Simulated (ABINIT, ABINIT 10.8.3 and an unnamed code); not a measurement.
# AlN (F-43m): one GW calculation in two programs

At matched settings, how closely do two programs agree for AlN (F-43m)?

Calculated with ABINIT 10.8.3 and the unnamed code; PBE and many-body steps on it, plane waves.

### 1. Set-up

It takes space group F-43m (No. 216, cubic). The conventional cell has a = 4.368 Å, b = 4.368 Å, c = 4.368 Å, α = 90.00°, β = 90.00°, γ = 90.00°. Al has 4 N at 1.89 Å nearest. Nearest to N lie 4 Al at 1.89 Å. Farther neighbours and most contacts between anions are not listed.

The cell and positions are those that the Materials Project relaxed with its own functionals (PBE, PBE+U or r2SCAN), kept fixed. This is not the form that AlN usually takes at ambient conditions.

### 2. Empty states on the mesh, 8×8×8 mesh, 390 bands

This step: ABINIT 10.8.3; DFT, PBE, plane waves, norm-conserving pseudopotentials.

The sums over transitions need many empty states on a uniform mesh; this step solves for them.

Input file run.abi:

```
acell 3*1.0 Angstrom
rprim 
  -0.000000000000 2.183993559600 2.183993559600
  2.183993559600 -0.000000000000 2.183993559600
  2.183993559600 2.183993559600 -0.000000000000
ntypat 2
znucl 13 7
natom 2
typat 1 2
xred 
  0.000000000000 0.000000000000 0.000000000000
  0.750000000000 0.750000000000 0.750000000000
pp_dirpath "pseudos"
pseudos "Al.upf, N.upf"
ecut 36
ngkpt 8 8 8
nshiftk 1
shiftk 0 0 0
kptopt 1
chksymbreak 0
irdden 1
istwfk *1
nband 390
prtvol 0
optdriver 6
gwr_task "HDIAGO"
paral_kgb 0
occopt 1
indata_prefix "in"
outdata_prefix "out"
tmpdata_prefix "tmp"
```

On the command line:

```
> OMP_NUM_THREADS=1 mpirun -n 4 abinit run.abi > log
```

Output:

```text
.Version 10.8.3 of ABINIT. v10.8.2 released Aug 2026.

 Symmetries : space group F-4 3 m (#216); Bravais cF (face-center cubic)
[... echo of the input left out ...]
== DATASET  1 ==================================================================
-   mpi_nproc: 4, omp_nthreads: 1 (-1 if OMP is not activated)

--- !DatasetInfo
iteration_state: {dtset: 1, }
dimensions: {natom: 2, nkpt: 29, mband: 390, nsppol: 1, nspinor: 1, nspden: 1, mpw: 1475, }
cutoff_energies: {ecut:  36.0, pawecutdg:  -1.0, }
[...]
Indirect band gap semiconductor
 Fundamental gap:     3.325 (eV)
   VBM:     5.159 (eV) at k: [ 0.0000E+00,  0.0000E+00,  0.0000E+00]
   CBM:     8.483 (eV) at k: [ 5.0000E-01,  5.0000E-01,  0.0000E+00]
 Direct gap:         4.192 (eV) at k: [ 0.0000E+00,  0.0000E+00,  0.0000E+00]

== END DATASET(S) ==============================================================
================================================================================

 -outvars: echo values of variables after computation  --------
           etotal      0.0000000000E+00
            nband         390
             nkpt          29
          spgroup         216
 [... the other variables as echoed above ...]

 Calculation completed.
```

It took 28 s on 4 MPI ranks of Arm Neoverse V1, shared host; peak memory 0.73 GiB; 1.9 min of CPU time.

This step gave:

| Item | Value |
| --- | --- |
| gap | 3.325 eV |
| k of the valence top | 0, 0, 0 |
| k of the conduction bottom | 0.5, 0.5, 0 |
| least direct gap | 4.192 eV |
| k points computed | 29 |
| lowest point of the top converged band, above the valence top | 382.1157 eV |

On this mesh the gap is 3.325 eV.

The density comes from a self-consistent run that is not shown.

### 3. Screening, 8×8×8 mesh, 158 bands, screening to 283 eV

The RPA dielectric matrix is built and inverted for each q.

This step: RPA screening on PBE, plane waves, norm-conserving pseudopotentials.

Edit run.abi of step 2 so:

```diff
@@ -20,10 +20,11 @@
 chksymbreak 0
-irdden 1
 istwfk *1
-nband 390
-prtvol 0
-optdriver 6
-gwr_task "HDIAGO"
-paral_kgb 0
 occopt 1
+irdwfk 1
+optdriver 3
+nband 158
+ecuteps 10.4
+inclvkb 2
+awtr 1
+symchi 1
 indata_prefix "in"
```

Output:

```text
.Version 10.8.3 of ABINIT. v10.8.2 released Aug 2026.

 Symmetries : space group F-4 3 m (#216); Bravais cF (face-center cubic)
[... echo of the input left out ...]
== DATASET  1 ==================================================================
-   mpi_nproc: 4, omp_nthreads: 1 (-1 if OMP is not activated)

--- !DatasetInfo
iteration_state: {dtset: 1, }
dimensions: {natom: 2, nkpt: 29, mband: 158, nsppol: 1, nspinor: 1, nspden: 1, mpw: 1475, }
cutoff_energies: {ecut:  36.0, pawecutdg:  -1.0, }
electrons: {nelect:   8.00000000E+00, charge:   0.00000000E+00, occopt:   1.00000000E+00, tsmear:   1.00000000E-02, }

 SCREENING: Calculation of the susceptibility and dielectric matrices

 Based on a program developped by R.W. Godby, V. Olevano, G. Onida, and L. Reining.
 Incorporated in ABINIT by V. Olevano, G.-M. Rignanese, and M. Torrent.
.Using double precision arithmetic ; gwpc =  8

[... cell and pseudopotentials left out ...]
--------------------------------------------------------------------------------

 ==== K-mesh for the wavefunctions ====
 Number of points in the irreducible wedge :    29
[... list of points left out ...]
 Together with 24 symmetry operations and time-reversal symmetry
 yields   512 points in the full Brillouin Zone.

 ==== Q-mesh for the screening function ====
 Number of points in the irreducible wedge :    29
[... list of points left out ...]
 Together with 24 symmetry operations and time-reversal symmetry
 yields   512 points in the full Brillouin Zone.

 setmesh: FFT mesh size selected  =    25x   25x   25
          total number of points  =        15625

 vcoul_init : cutoff-mode = AUXILIARY_FUNCTION
 q-points for optical limit:   1
     1)      0.000010    0.000020    0.000030

- screening: taking advantage of time-reversal symmetry
- Maximum band index for partially occupied states nbvw = 4
- Remaining bands to be divided among processors   nbcw = 154
- Number of bands treated by each node ~38

 Number of electrons calculated from density =    8.0000; Expected =    8.0000
 average of density, n =  0.056900
 r_s =    1.6129
 omega_plasma =   23.0097 [eV]

 calculating chi0 at frequencies [eV] :
  1    0.000000E+00    0.000000E+00
  2    0.000000E+00    2.300966E+01

--------------------------------------------------------------------------------
  q-point number  1        q = ( 0.000000, 0.000000, 0.000000) [r.l.u.]
--------------------------------------------------------------------------------
[... chi0 elements left out ...]
 For q-point:  0.000010 0.000020 0.000030
  dielectric constant =   4.2700
  dielectric constant without local fields =   4.7098

  Average fulfillment of the sum rule on Im[epsilon] for q-point    1 :     94.04  [%]
[... wings left out ...]
  q-point number  2        q = ( 0.125000, 0.000000, 0.000000) [r.l.u.]
--------------------------------------------------------------------------------
[... chi0 elements left out ...]
  Average fulfillment of the sum rule on Im[epsilon] for q-point    2 :     98.23  [%]

 [... 27 further q-points ...]
```

It took 5.7 min on 4 MPI ranks; peak memory 1.9 GiB.

This step gave:

```yaml
eps_infinity_with_local_fields_on_this_mesh_along_the_program_s_q_direction: 4.27
the_same_without_local_fields: 4.710
plasma_frequency: 23.01 eV
plane_waves_in_the_screening_matrix: 229
```

Local fields lower ε∞ by 9 %.

### 4. ABINIT, norm-conserving, Godby-Needs plasmon pole

The self-energy is evaluated for the states that the input lists, and the levels follow from it, in one-shot runs by the linearised quasiparticle equation.

This step: G0W0 on PBE, plane waves, norm-conserving pseudopotentials.

Edit run.abi of step 3 so:

```diff
@@ -23,8 +23,17 @@
 irdwfk 1
-optdriver 3
+optdriver 4
 nband 158
+gwcalctyp 0
+ecutsigx 36
+symsigma 1
+nkptgw 2
+kptgw 
+  0.0000000000 0.0000000000 0.0000000000
+  0.5000000000 0.5000000000 0.0000000000
+bdgw 
+  2 8
+  3 6
 ecuteps 10.4
-inclvkb 2
-awtr 1
-symchi 1
+irdscr 1
+ppmodel 1
 indata_prefix "in"
```

Output:

```text
.Version 10.8.3 of ABINIT. v10.8.2 released Aug 2026.

 Symmetries : space group F-4 3 m (#216); Bravais cF (face-center cubic)
[... echo of the input left out ...]
== DATASET  1 ==================================================================
-   mpi_nproc: 4, omp_nthreads: 1 (-1 if OMP is not activated)

--- !DatasetInfo
iteration_state: {dtset: 1, }
dimensions: {natom: 2, nkpt: 29, mband: 158, nsppol: 1, nspinor: 1, nspden: 1, mpw: 1475, }
cutoff_energies: {ecut:  36.0, pawecutdg:  -1.0, }
electrons: {nelect:   8.00000000E+00, charge:   0.00000000E+00, occopt:   1.00000000E+00, tsmear:   1.00000000E-02, }

 SIGMA: Calculation of the GW corrections

 Based on a program developped by R.W. Godby, V. Olevano, G. Onida, and L. Reining.
 Incorporated in ABINIT by V. Olevano, G.-M. Rignanese, and M. Torrent.
.Using double precision arithmetic ; gwpc =  8

[... cell and pseudopotentials left out ...]
--------------------------------------------------------------------------------

 ==== K-mesh for the wavefunctions ====
 Number of points in the irreducible wedge :    29
[... list of points left out ...]
 Together with 24 symmetry operations and time-reversal symmetry
 yields   512 points in the full Brillouin Zone.

 ==== Q-mesh for screening function ====
 Number of points in the irreducible wedge :    29
[... list of points left out ...]
 Together with 24 symmetry operations and time-reversal symmetry
 yields   512 points in the full Brillouin Zone.

 vcoul_init : cutoff-mode = AUXILIARY_FUNCTION
 q-points for optical limit:   1
     1)      0.000010    0.000020    0.000030
 setmesh: FFT mesh size selected  =    32x   32x   32
          total number of points  =        32768

 Number of electrons calculated from density =    8.0000; Expected =    8.0000
 average of density, n =  0.056900
 r_s =    1.6129
 omega_plasma =   23.0097 [eV]

 === KS Band Gaps ===
  >>>> For spin  1
   Minimum direct gap =   4.1921 [eV], located at k-point      :   0.0000  0.0000  0.0000
   Fundamental gap    =   3.3248 [eV], Top of valence bands at :   0.0000  0.0000  0.0000
                                       Bottom of conduction at :   0.5000  0.5000  0.0000
 SIGMA fundamental parameters:
 PLASMON POLE MODEL  1
 number of plane-waves for SigmaX                 1459
 number of plane-waves for SigmaC and W            229
 number of plane-waves for wavefunctions          1459
 number of bands                                   158
 number of independent spin polarizations            1
 number of spinorial components                      1
 number of k-points in IBZ                          29
 number of q-points in IBZ                          29
 number of symmetry operations                      24
 number of k-points in BZ                          512
 number of q-points in BZ                          512
 number of frequencies for dSigma/dE                 9
 frequency step for dSigma/dE [eV]                0.25
 number of omega for Sigma on real axis              0
 max omega for Sigma on real axis  [eV]           0.00
 zcut for avoiding poles [eV]                     0.10

 EPSILON^-1 parameters (SCR file):
 dimension of the eps^-1 matrix on file            229
 dimension of the eps^-1 matrix used               229
 number of plane-waves for wavefunctions          1459
 number of bands                                   158
 number of q-points in IBZ                          29
 number of frequencies                               2
 number of real frequencies                          1
 number of imag frequencies                          1

 matrix elements of self-energy operator (all in [eV])

 Perturbative Calculation

--- !SelfEnergy_ee
iteration_state: {dtset: 1, }
kpoint     : [   0.000,    0.000,    0.000, ]
spin       : 1
KS_gap     :    4.192
QP_gap     :    5.609
Delta_QP_KS:    1.417
data: !SigmaeeData |
     Band     E0 <VxcDFT>   SigX SigC(E0)      Z dSigC/dE  Sig(E)    E-E0       E
        2   5.159 -16.959 -20.982   2.819   0.784  -0.275 -17.903  -0.945   4.214
        3   5.159 -16.959 -20.982   2.819   0.784  -0.275 -17.903  -0.945   4.214
        4   5.159 -16.959 -20.982   2.819   0.784  -0.275 -17.903  -0.945   4.214
        5   9.351 -12.532  -8.117  -3.836   0.815  -0.227 -12.060   0.472   9.823
        6  17.748  -9.893  -4.100  -5.094   0.822  -0.217  -9.318   0.575  18.323
        7  17.748  -9.893  -4.100  -5.094   0.822  -0.217  -9.318   0.575  18.323
        8  17.748  -9.893  -4.100  -5.094   0.822  -0.217  -9.318   0.575  18.323

--- !SelfEnergy_ee
iteration_state: {dtset: 1, }
kpoint     : [   0.500,    0.500,    0.000, ]
spin       : 1
KS_gap     :    5.100
QP_gap     :    6.636
Delta_QP_KS:    1.536
data: !SigmaeeData |
     Band     E0 <VxcDFT>   SigX SigC(E0)      Z dSigC/dE  Sig(E)    E-E0       E
        3   3.383 -15.431 -20.140   3.147   0.781  -0.281 -16.650  -1.219   2.164
        4   3.383 -15.431 -20.140   3.147   0.781  -0.281 -16.650  -1.219   2.164
        5   8.483  -9.207  -5.053  -3.775   0.836  -0.196  -8.890   0.317   8.801
        6  13.810  -9.462  -4.398  -4.401   0.838  -0.193  -8.906   0.555  14.365

== END DATASET(S) ==============================================================
================================================================================

 -outvars: echo values of variables after computation  --------
           etotal      0.0000000000E+00
            nband         158
             nkpt          29
          spgroup         216
 [... the other variables as echoed above ...]

 Calculation completed.
```

Wall time 48 s (4 MPI ranks); peak memory 1.9 GiB.

Numbers from this step:

| Item | Value |
| --- | --- |
| G0W0 gap on the points computed | 4.587 eV |
| starting gap on the mesh | 3.325 eV |
| k of the valence top | 0, 0, 0 |
| k of the conduction bottom | 0.5, 0.5, 0 |
| Z at the valence top | 0.784 |
| Z at the conduction bottom | 0.836 |
| least direct G0W0 gap on the computed points | 5.609 eV |

The gap on the mesh goes from 3.32 eV to 4.59 eV, a correction of +1.26 eV.

### 5. Screening, 8×8×8 mesh, 158 bands, screening to 283 eV

This step: RPA screening on PBE, plane waves, norm-conserving pseudopotentials.

Edit run.abi of step 4 so:

```diff
@@ -23,17 +23,14 @@
 irdwfk 1
-optdriver 4
+optdriver 3
 nband 158
-gwcalctyp 0
-ecutsigx 36
-symsigma 1
-nkptgw 2
-kptgw 
-  0.0000000000 0.0000000000 0.0000000000
-  0.5000000000 0.5000000000 0.0000000000
-bdgw 
-  2 8
-  3 6
 ecuteps 10.4
-irdscr 1
-ppmodel 1
+inclvkb 2
+awtr 1
+symchi 1
+gwcalctyp 2
+nfreqre 16
+freqremax 40 eV
+nfreqim 8
+spmeth 1
+nomegasf 120
 indata_prefix "in"
```

Output:

```text
.Version 10.8.3 of ABINIT. v10.8.2 released Aug 2026.

 Symmetries : space group F-4 3 m (#216); Bravais cF (face-center cubic)
[... echo of the input left out ...]
== DATASET  1 ==================================================================
-   mpi_nproc: 4, omp_nthreads: 1 (-1 if OMP is not activated)

--- !DatasetInfo
iteration_state: {dtset: 1, }
dimensions: {natom: 2, nkpt: 29, mband: 158, nsppol: 1, nspinor: 1, nspden: 1, mpw: 1475, }
cutoff_energies: {ecut:  36.0, pawecutdg:  -1.0, }
electrons: {nelect:   8.00000000E+00, charge:   0.00000000E+00, occopt:   1.00000000E+00, tsmear:   1.00000000E-02, }

 SCREENING: Calculation of the susceptibility and dielectric matrices

 Based on a program developped by R.W. Godby, V. Olevano, G. Onida, and L. Reining.
 Incorporated in ABINIT by V. Olevano, G.-M. Rignanese, and M. Torrent.
.Using double precision arithmetic ; gwpc =  8

[... cell and pseudopotentials left out ...]
--------------------------------------------------------------------------------

 ==== K-mesh for the wavefunctions ====
 Number of points in the irreducible wedge :    29
[... list of points left out ...]
 Together with 24 symmetry operations and time-reversal symmetry
 yields   512 points in the full Brillouin Zone.

 ==== Q-mesh for the screening function ====
 Number of points in the irreducible wedge :    29
[... list of points left out ...]
 Together with 24 symmetry operations and time-reversal symmetry
 yields   512 points in the full Brillouin Zone.

 setmesh: FFT mesh size selected  =    25x   25x   25
          total number of points  =        15625

 vcoul_init : cutoff-mode = AUXILIARY_FUNCTION
 q-points for optical limit:   1
     1)      0.000010    0.000020    0.000030

- screening: taking advantage of time-reversal symmetry
- Maximum band index for partially occupied states nbvw = 4
- Remaining bands to be divided among processors   nbcw = 154
- Number of bands treated by each node ~38

 Number of electrons calculated from density =    8.0000; Expected =    8.0000
 average of density, n =  0.056900
 r_s =    1.6129
 omega_plasma =   23.0097 [eV]

 calculating chi0 at frequencies [eV] :
  1    0.000000E+00    0.000000E+00
  2    2.666667E+00    0.000000E+00
  3    5.333333E+00    0.000000E+00
[...]
23    0.000000E+00    5.860161E+01
 24    0.000000E+00    8.251170E+01

--------------------------------------------------------------------------------
  q-point number  1        q = ( 0.000000, 0.000000, 0.000000) [r.l.u.]
--------------------------------------------------------------------------------
[... chi0 elements left out ...]
  [... further frequencies ...]

 No. of calculated frequencies >  15, stop printing
 For q-point:  0.000010 0.000020 0.000030
  dielectric constant =   4.3330
  dielectric constant without local fields =   4.7838

  Average fulfillment of the sum rule on Im[epsilon] for q-point    1 :     94.04  [%]
[... wings left out ...]
  q-point number  2        q = ( 0.125000, 0.000000, 0.000000) [r.l.u.]
--------------------------------------------------------------------------------
[... chi0 elements left out ...]
  [... further frequencies ...]

 No. of calculated frequencies >  15, stop printing
  Average fulfillment of the sum rule on Im[epsilon] for q-point    2 :     98.23  [%]

 [... 27 further q-points ...]
```

It took 12 min on 4 MPI ranks; peak memory 2 GiB; 47 min of CPU time.

This step gave:

* ε∞ with local fields, on this mesh, along the program's q direction: 4.333
* the same without local fields: 4.784
* plasma frequency: 23.01 eV
* plane waves in the screening matrix: 229

[end of part 1 of 2]

[Paths, hosts, dates, memory and timing lines, banners, echoed tables and standing remarks are left out of the program output.]

[Logs are printed without paths, hosts, clocks, repeated set-up lines and the standing remarks that a program may print on its own settings, such as how far it seeks lower states.]

[Runs of the session that timed out or met a known fault of the program may be left out.]

[Hosts, paths, dates, database ids (printed as entryN), source tags and the programs' standing remarks are cut or masked in the printed files.]

[G0W0 gaps are taken among the corrected bands and points alone; a level outside them can change the order at an edge.]

[Where the unnamed code stands beside ABINIT at settings called matched, ABINIT's density can come from a denser mesh and the files from another edition; pairs whose starting gaps differed by over 0.03 eV were left out, so agreement reads better than it is.]
